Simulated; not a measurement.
Consider Cs2SnI6 (Fm-3m).

The structure is cubic, space group Fm-3m (No. 225). Conventional cell: a = 11.628 Å, b = 11.628 Å, c = 11.628 Å, α = 90.00°, β = 90.00°, γ = 90.00°. Cs has 12 I at 4.11 Å nearest. Nearest to Sn lie 6 I at 2.85 Å. Nearest to I lie 1 Sn at 2.85 Å and 4 Cs at 4.11 Å. Farther neighbours and most contacts between anions are not listed.

```cif
data_structure
_symmetry_space_group_name_H-M 'P 1'
_symmetry_Int_Tables_number 1
_cell_length_a 8.2220
_cell_length_b 8.2220
_cell_length_c 8.2220
_cell_angle_alpha 60.000
_cell_angle_beta 60.000
_cell_angle_gamma 60.000
_cell_volume 393.02
loop_
_atom_site_label
_atom_site_type_symbol
_atom_site_fract_x
_atom_site_fract_y
_atom_site_fract_z
_atom_site_occupancy
Cs1 Cs 0.25000 0.25000 0.25000 1
Cs2 Cs 0.75000 0.75000 0.75000 1
Sn3 Sn 0.00000 0.00000 0.00000 1
I4 I 0.75464 0.24536 0.24536 1
I5 I 0.24536 0.75464 0.24536 1
I6 I 0.24536 0.75464 0.75464 1
I7 I 0.75464 0.24536 0.75464 1
I8 I 0.24536 0.24536 0.75464 1
I9 I 0.75464 0.75464 0.24536 1
```

The cell and positions come from the Crystallography Open Database and are kept as given unless a step says otherwise. Spin-orbit coupling is left out unless a run names it. PAW set soft_2, made with PBE.

Gaps computed with an electronic-structure code without a self-energy: PBE 0.16 eV, PBE+SOC 0.10 eV, HSE06 0.92 eV and DDH-PBE0 1.30 eV.

Estimate the G0W0@PBE gap with 2×2×2 mesh, 1029 empty bands, screening to 110 eV, default PAW files.

About 0.96 eV: on its mesh the run moves the gap from 0.14 eV by +0.81 eV. Among the scalar-relativistic levels given, HSE06 is nearest (−0.04 eV). Spin-orbit coupling is not in that value; its −0.06 eV at the PBE level would bring it to about 0.89 eV. Bands and cutoff are finite, so the gap is not at the basis limit. The miss can reach some tenths of an eV and take either sign; the mesh is an error of its own. The 2×2×2 mesh is coarse for this cell (its supercell is 16 Å along the shortest edge). The RPA ε∞ on it, from the PBE start, is 11.53; such meshes misread the long-range screening, most where the gap is narrow. The many-body steps are scalar-relativistic: spin-orbit coupling is not in them. The program marks a band-edge row as in doubt, so the gap is less sure than its digits.

Measured cost of this study's runs, whether or not they are used above (Cs2SnI6, 9 atoms, cutoff 420 eV), all on 1 × NVIDIA H100 80GB HBM3 (shared by up to 3 runs) with 3 threads of AMD EPYC 7R13 (Zen 3), shared host:

| run | level | k-mesh | empty bands | screening cutoff | frequencies | wall time |
| --- | --- | --- | --- | --- | --- | --- |
| SCF and bands | PBE | 4×4×4 | – | – | – | 5.9 s |
| G0W0 | PBE | 2×2×2 | 1029 | 110 eV | contour deformation | 10 s |
| SCF and bands | HSE06 | 2×2×2 | – | – | – | 17 s |
| SCF and bands | PBE, spin-orbit | 4×4×4 | – | – | – | 8.7 s |
| SCF and bands | dielectric-dependent PBE0 | 2×2×2 | – | – | – | 51 s |

[Paths, hosts, dates, memory and timing lines, banners, echoed tables and standing remarks are left out of the program output.]

[Logs are printed without paths, hosts, clocks, repeated set-up lines and the standing remarks that a program may print on its own settings, such as how far it seeks lower states.]

[Runs of the session that timed out or met a known fault of the program may be left out.]

[Cells called generated may have been cut or substituted from an entry of the Crystallography Open Database or the Materials Project.]

[Hosts, paths, dates, database ids (printed as entryN), source tags and the programs' standing remarks are cut or masked in the printed files.]
